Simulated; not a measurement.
# Quasi-harmonic thermodynamics of C (Diamond, Fd-3m), part 2 of 4

Aim: the lattice, expansion, heat capacity and bulk modulus of C (Diamond) as it warms.

What experiment has found for this phase:
- volume expansion coefficient 3.5 1e-6/K and bulk modulus 442 GPa near room temperature (given in “High-Throughput Prediction of Finite-Temperature Properties using the Quasi-Harmonic Approximation”, 2016, arXiv:1603.06924)

DFT LDA, scalar-relativistic, plane waves, PAW.

So far. Step 2 (Probe on a coarse mesh): The start is under -13 GPa at this level and looks like an insulator or semiconductor on this mesh. Step 5 (Tight relaxation): The residual pressure is -0.0062 GPa, small enough for phonons.

### 6. Phonons on strained cells, cutoff 487.2 eV, k-mesh 12×12×12

Thermal expansion follows from how the free energy of the vibrations (and of the electrons in a metal) changes with strain, so the program makes strained cells, their phonons and a fit in one run.

The input, input.yaml:

```yaml
crystal:
  lattice:
    - [0.0, 1.7658688032, 1.7658688032]
    - [1.7658688032, 0.0, 1.7658688032]
    - [1.7658688032, 1.7658688032, 0.0]
  atoms:
    - { symbol: C, position: [0.0, 0.0, 0.0] }
    - { symbol: C, position: [0.25, 0.25, 0.25] }
kpoints:
  mp_grid: { grid: [12, 12, 12] }
hamiltonian:
  xc: lda
scf:
  occupations: { method: fixed }
  lower_state_search: "off"
output:
  eigenvalues: true
phonons:
  method: dfpt
  qmesh: [3, 3, 3]
  temperatures: { t_max: 1200.0, t_step: 50 }
  thermal_expansion: {}
```

Started as:

```console
> dft run input.yaml --threads 4 --pin off --max-ram 16384MiB --backend cpu --events-out ev --progress --plain --runs-dir out
```

Numbers of over 12 decimals in the logs are rounded to 6 here.

The program printed:

```text
[...]
Crystal: 2 atoms, lattice volume = 11.013 Å³
Basis set: ecut = 487.2 eV, 283 PW (Γ), exchange–correlation on 36×36×36 points (8 copies of the dense FFT grid, shifted against one another)
Bands: 8, of which v1, the nominal top of the filled ones, is band 4 counted from 1 (3 counted from 0)
Symmetry: 48 space group operations
[...]
k-points: 72 of 1728
[...]
SCF iter   1: F=—  HF=-485.994416 eV  |F-HF|=—  |Δ(HF+E_count)|=         —  Δρ=7.97e-3  dr2=2.44e-3  ethr=1.77e-3  ⟨swp⟩=3.9  Hψ=3438  notcnv=0  defer=112
[...]
SCF iter   6: F=-485.993599 eV  HF=-485.993599 eV  |F-HF|=2.27e-13  |Δ(HF+E_count)|=   2.07e-9  Δρ=6.12e-7  dr2=7.04e-12  ethr=1.00e-12  ⟨swp⟩=5.8  Hψ=3538  notcnv=0
SCF 1 converged in 6 iterations: F = -485.993599 eV  dr2 = 7.04e-12
[...]
relax step   1: F+E_penalty+E_count = -485.99359877 eV  Δ(F+E_penalty+E_count) = +0.000e0 eV  max|allowed force component| = 2.429e-17 eV/Å  Δτ_max = 0.0000 Å  (6 SCF iters, accepted)
SCF converged after 6 iterations
Free energy (F): -485.993599 eV
[...]
Internal energy: -485.993599 eV  (E = F + TS)
E sigma→0 (E₀):  -485.993599 eV
Fermi energy:    13.595752 eV
[...]
--- Stress (GPa, compression-positive) ---
        0.073759      -0.000000       0.000000
       -0.000000       0.073759       0.000000
        0.000000      -0.000000       0.073759
  P = ⅓ Tr σ = 0.0738 GPa (0.738 kbar)
--- Band table (eV; the first three rows and the last of 72) ---
[...]
── thermal expansion: 3 new cells, 3 in all ──
thermal expansion: relaxation of cell 2
thermal expansion: relaxation of cell 3
── thermal expansion: 2 new cells, 5 in all ──
thermal expansion: relaxation of cell 4
thermal expansion: phonons of cell 4
thermal expansion: relaxation of cell 5
thermal expansion: phonons of cell 5
── thermal expansion: 5 new cells, 10 in all ──
thermal expansion: relaxation of cell 6
thermal expansion: relaxation of cell 7
thermal expansion: relaxation of cell 8
thermal expansion: relaxation of cell 9
thermal expansion: relaxation of cell 10
thermal expansion: phonons of cell 6
thermal expansion: phonons of cell 7
--- Relaxed structure (1 steps of the walk, 1 accepted, 0 SCFs on fresh bases) ---
  F+E_penalty+E_count = -485.99359877 eV   max|allowed force component| = 2.429e-17 eV/Å
  atoms:
    - { symbol: C, position: [0.0, 0.0, 0.0] }
    - { symbol: C, position: [0.25, 0.25, 0.25] }
--- Thermal expansion: 10 cells in 3 rounds, 0 GPa ---
  no lower state was looked for at cell 4: scf.lower_state_search: off
  without vibrations: a 2.49744, b 2.49744, c 2.49744 Å, V 11.0147 Å³, B 467.54 GPa
  at 0 K: a 2.50671, b 2.50671, c 2.50671 Å, V 11.1378 Å³, B 456.30 GPa
  zero-point expansion: a +0.371, b +0.371, c +0.371, V +1.118 %
      T/K        a/Å        b/Å        c/Å       V/Å³ | expansion of a, b, c, V (1e-6/K)   | that of V in the mean from 25 °C | C_P, C_V (J/mol K of the cell) | B_T, B_S (GPa)
     0.00    2.50671    2.50671    2.50671    11.1378 |    0.00    0.00    0.00    0.00 |    0.79 |     0.000     0.000 |   456.30   456.30
   150.00    2.50672    2.50672    2.50672    11.1379 |    0.13    0.13    0.13    0.39 |    1.50 |     2.071     2.071 |   456.26   456.28
   298.15    2.50691    2.50691    2.50691    11.1404 |    1.00    1.00    1.00    3.00 |       - |    12.392    12.384 |   455.57   455.87
   400.00    2.50727    2.50727    2.50727    11.1452 |    1.81    1.81    1.81    5.44 |    4.23 |    20.561    20.525 |   454.41   455.21
   550.00    2.50815    2.50815    2.50815    11.1569 |    2.80    2.80    2.80    8.40 |    5.89 |    29.898    29.780 |   451.98   453.77
   700.00    2.50934    2.50934    2.50934    11.1728 |    3.47    3.47    3.47   10.41 |    7.23 |    36.009    35.780 |   449.08   451.96
   850.00    2.51073    2.51073    2.51073    11.1915 |    3.92    3.92    3.92   11.76 |    8.30 |    39.978    39.625 |   445.93   449.91
  1000.00    2.51227    2.51227    2.51227    11.2120 |    4.23    4.23    4.23   12.70 |    9.16 |    42.643    42.161 |   442.64   447.70
  1150.00    2.51391    2.51391    2.51391    11.2340 |    4.46    4.46    4.46   13.38 |    9.87 |    44.507    43.895 |   439.26   445.38
  1200.00    2.51448    2.51448    2.51448    11.2416 |    4.52    4.52    4.52   13.57 |   10.07 |    45.006    44.350 |   438.12   444.59
  the static fit leaves 0.004 meV an atom of the energies and, of the stresses, 0.003 GPa of each cell's largest along a strain (root mean squares over the cells), whose Pulay part it has at -0.101 GPa
  vibrations' free energy: its fit passes through its cells
  the electrons' free energy at temperature is not in it: every band gap is over 1.24 eV
  free energies summed between the sampled wave vectors
  estimated error of the fitted expansion in any direction: up to 0.024e-6/K, at 1200 K, with few degrees of freedom (an estimate, not a bound: it was exceeded on models of known expansion)
  by sums over the sampled wave vectors an expansion of the volume parts by up to 0.44e-6/K
  by a static energy of one degree less an expansion of the volume parts by up to 0.00e-6/K
  the FFT grids of the static calculations differ: 18 × 18 × 18, 20 × 20 × 20
  band gaps on the cells' k-points are 4.099 to 4.280 eV
```

Wall time 42 s (4 threads of Arm Neoverse V1, shared host); peak memory 0.56 GiB; 2.4 min of CPU time.

Numbers from this step:

| Item | Value |
| --- | --- |
| pressure | 0.07376 GPa |
| gap on the k-mesh | 4.205 eV |
| volume expansion coefficient at 298 K | 3.001 1e-6/K |
| C_P at 298 K | 6.196 J/mol-atom/K |
| entropy at 298 K | 2.422 J/mol-atom/K |
| isothermal bulk modulus at 298 K | 455.6 GPa |
| Grüneisen parameter at 298 K | 0.7408 |
| volume at 298 K | 5.570 Å³/atom |
| principal linear expansion coefficients at 298 K | 1, 1, 1 1e-6/K |

Strained cells of the study; zero-point energy where phonons were solved; the pressures are stresses at a fixed cutoff and can carry an offset from the finite basis. Expansion cells, by row:

```csv
cell,|a| (Å),|b| (Å),|c| (Å),V (Å³/atom),E - E_lowest (meV/atom),"pressure, compression positive (GPa)",gap (eV),zero-point energy (meV/atom)
1,2.497,2.497,2.497,5.506,0.003,-0.028,4.205,-
2,2.517,2.517,2.517,5.64,4.485,-10.73,4.145,-
3,2.478,2.478,2.478,5.376,4.719,11.65,4.265,-
4,2.498,2.498,2.498,5.508,0,-0.17,4.204,183.7
5,2.51,2.51,2.51,5.591,1.828,-6.974,4.166,181
6,2.505,2.505,2.505,5.56,0.735,-4.481,4.18,182
7,2.521,2.521,2.521,5.665,6.341,-12.66,4.133,178.7
8,2.473,2.473,2.473,5.346,7.245,14.59,4.28,-
9,2.485,2.485,2.485,5.426,1.791,7.007,4.242,-
10,2.533,2.533,2.533,5.746,14.1,-18.43,4.099,-
```

Quasi-harmonic; a, b, c are the run's own cell vectors. Expansion, by row:

```csv
T (K),a (Å),b (Å),c (Å),alpha (deg),beta (deg),gamma (deg),cell volume (Å³/cell),alpha_a (1e-6/K),alpha_b (1e-6/K),alpha_c (1e-6/K),alpha_V (1e-6/K),C_P (J/mol-atom/K),C_V (J/mol-atom/K),S (J/mol-atom/K),B_T (GPa),B_S (GPa),Grueneisen,extrapolation,fit error (1e-6/K)
0,2.507,2.507,2.507,60,60,60,11.14,0,0,0,0,0,0,0,456.3,456.3,-,0,0
50,2.507,2.507,2.507,60,60,60,11.14,0,0,0,0.01,0.027,0.027,0.008,456.3,456.3,0.582,0,0
100,2.507,2.507,2.507,60,60,60,11.14,0.03,0.03,0.03,0.1,0.267,0.267,0.079,456.3,456.3,0.565,0,0
150,2.507,2.507,2.507,60,60,60,11.14,0.13,0.13,0.13,0.39,1.035,1.035,0.312,456.3,456.3,0.578,0,0
200,2.507,2.507,2.507,60,60,60,11.14,0.33,0.33,0.33,0.99,2.407,2.407,0.784,456.1,456.2,0.632,0,0
250,2.507,2.507,2.507,60,60,60,11.14,0.64,0.64,0.64,1.91,4.229,4.227,1.511,455.9,456.1,0.692,0,0
298.1,2.507,2.507,2.507,60,60,60,11.14,1,1,1,3,6.196,6.192,2.422,455.6,455.9,0.741,0,0
300,2.507,2.507,2.507,60,60,60,11.14,1.02,1.02,1.02,3.05,6.273,6.269,2.461,455.6,455.9,0.742,0,0
350,2.507,2.507,2.507,60,60,60,11.14,1.42,1.42,1.42,4.26,8.335,8.326,3.583,455.1,455.6,0.78,0,0
400,2.507,2.507,2.507,60,60,60,11.15,1.81,1.81,1.81,5.44,10.28,10.26,4.825,454.4,455.2,0.808,0,0
450,2.508,2.508,2.508,60,60,60,11.15,2.18,2.18,2.18,6.54,12.04,12.01,6.14,453.7,454.8,0.829,0,0.01
500,2.508,2.508,2.508,60,60,60,11.15,2.51,2.51,2.51,7.53,13.6,13.55,7.491,452.9,454.3,0.844,0,0.01
550,2.508,2.508,2.508,60,60,60,11.16,2.8,2.8,2.8,8.4,14.95,14.89,8.851,452,453.8,0.856,0,0.01
600,2.509,2.509,2.509,60,60,60,11.16,3.05,3.05,3.05,9.16,16.12,16.04,10.2,451.1,453.2,0.866,0,0.01
650,2.509,2.509,2.509,60,60,60,11.17,3.28,3.28,3.28,9.83,17.13,17.04,11.54,450.1,452.6,0.873,0,0.01
700,2.509,2.509,2.509,60,60,60,11.17,3.47,3.47,3.47,10.41,18,17.89,12.84,449.1,452,0.879,0,0
750,2.51,2.51,2.51,60,60,60,11.18,3.64,3.64,3.64,10.92,18.76,18.63,14.11,448.1,451.3,0.884,0,0
800,2.51,2.51,2.51,60,60,60,11.19,3.79,3.79,3.79,11.37,19.42,19.26,15.34,447,450.6,0.889,0,0
850,2.511,2.511,2.511,60,60,60,11.19,3.92,3.92,3.92,11.76,19.99,19.81,16.53,445.9,449.9,0.892,0,0
900,2.511,2.511,2.511,60,60,60,11.2,4.04,4.04,4.04,12.11,20.49,20.29,17.69,444.8,449.2,0.895,0,0
950,2.512,2.512,2.512,60,60,60,11.21,4.14,4.14,4.14,12.42,20.93,20.71,18.81,443.8,448.4,0.898,0,0.01
1000,2.512,2.512,2.512,60,60,60,11.21,4.23,4.23,4.23,12.7,21.32,21.08,19.89,442.6,447.7,0.9,0,0.01
1050,2.513,2.513,2.513,60,60,60,11.22,4.32,4.32,4.32,12.95,21.67,21.41,20.94,441.5,446.9,0.902,0,0.01
1100,2.513,2.513,2.513,60,60,60,11.23,4.39,4.39,4.39,13.18,21.98,21.69,21.96,440.4,446.2,0.904,0,0.02
1150,2.514,2.514,2.514,60,60,60,11.23,4.46,4.46,4.46,13.38,22.25,21.95,22.94,439.3,445.4,0.906,0,0.02
1200,2.514,2.514,2.514,60,60,60,11.24,4.52,4.52,4.52,13.57,22.5,22.18,23.89,438.1,444.6,0.908,0,0.02
```

Expansion coefficient against temperature; values in 1e-6/K:

| temperature (K) | volume | principal 1 |
| --- | --- | --- |
| 0 | 0 | 0 |
| 50 | 0.01 | 0 |
| 100 | 0.1 | 0.03 |
| 200 | 0.99 | 0.33 |
| 250 | 1.91 | 0.64 |
| 298 | 3 | 1 |
| 300 | 3.05 | 1.02 |
| 350 | 4.26 | 1.42 |
| 450 | 6.54 | 2.18 |
| 500 | 7.53 | 2.51 |
| 550 | 8.4 | 2.8 |
| 600 | 9.16 | 3.05 |
| 650 | 9.83 | 3.28 |
| 700 | 10.4 | 3.47 |
| 800 | 11.4 | 3.79 |
| 850 | 11.8 | 3.92 |
| 900 | 12.1 | 4.04 |
| 950 | 12.4 | 4.14 |
| 1000 | 12.7 | 4.23 |
| 1100 | 13.2 | 4.39 |
| 1150 | 13.4 | 4.46 |
| 1200 | 13.6 | 4.52 |

At 298 K the volume expansion is 3.00 × 10⁻⁶/K and B_T is 456 GPa. The q-mesh is coarse, so this is a first estimate. The program raised the cutoff to 487.2 eV by itself: with no cutoff typed, the study takes about 1.16 times the default for its relaxations and scales it with the volume for the phonons.

[end of part 2 of 4]

[Logs are printed without paths, hosts, clocks, repeated set-up lines and the standing remarks that a program may print on its own settings, such as how far it seeks lower states.]

[Hosts, paths, dates, database ids (printed as entryN), source tags and the programs' standing remarks are cut or masked in the printed files.]

[A step with changed settings may run another functional than the one named; its input shows which.]
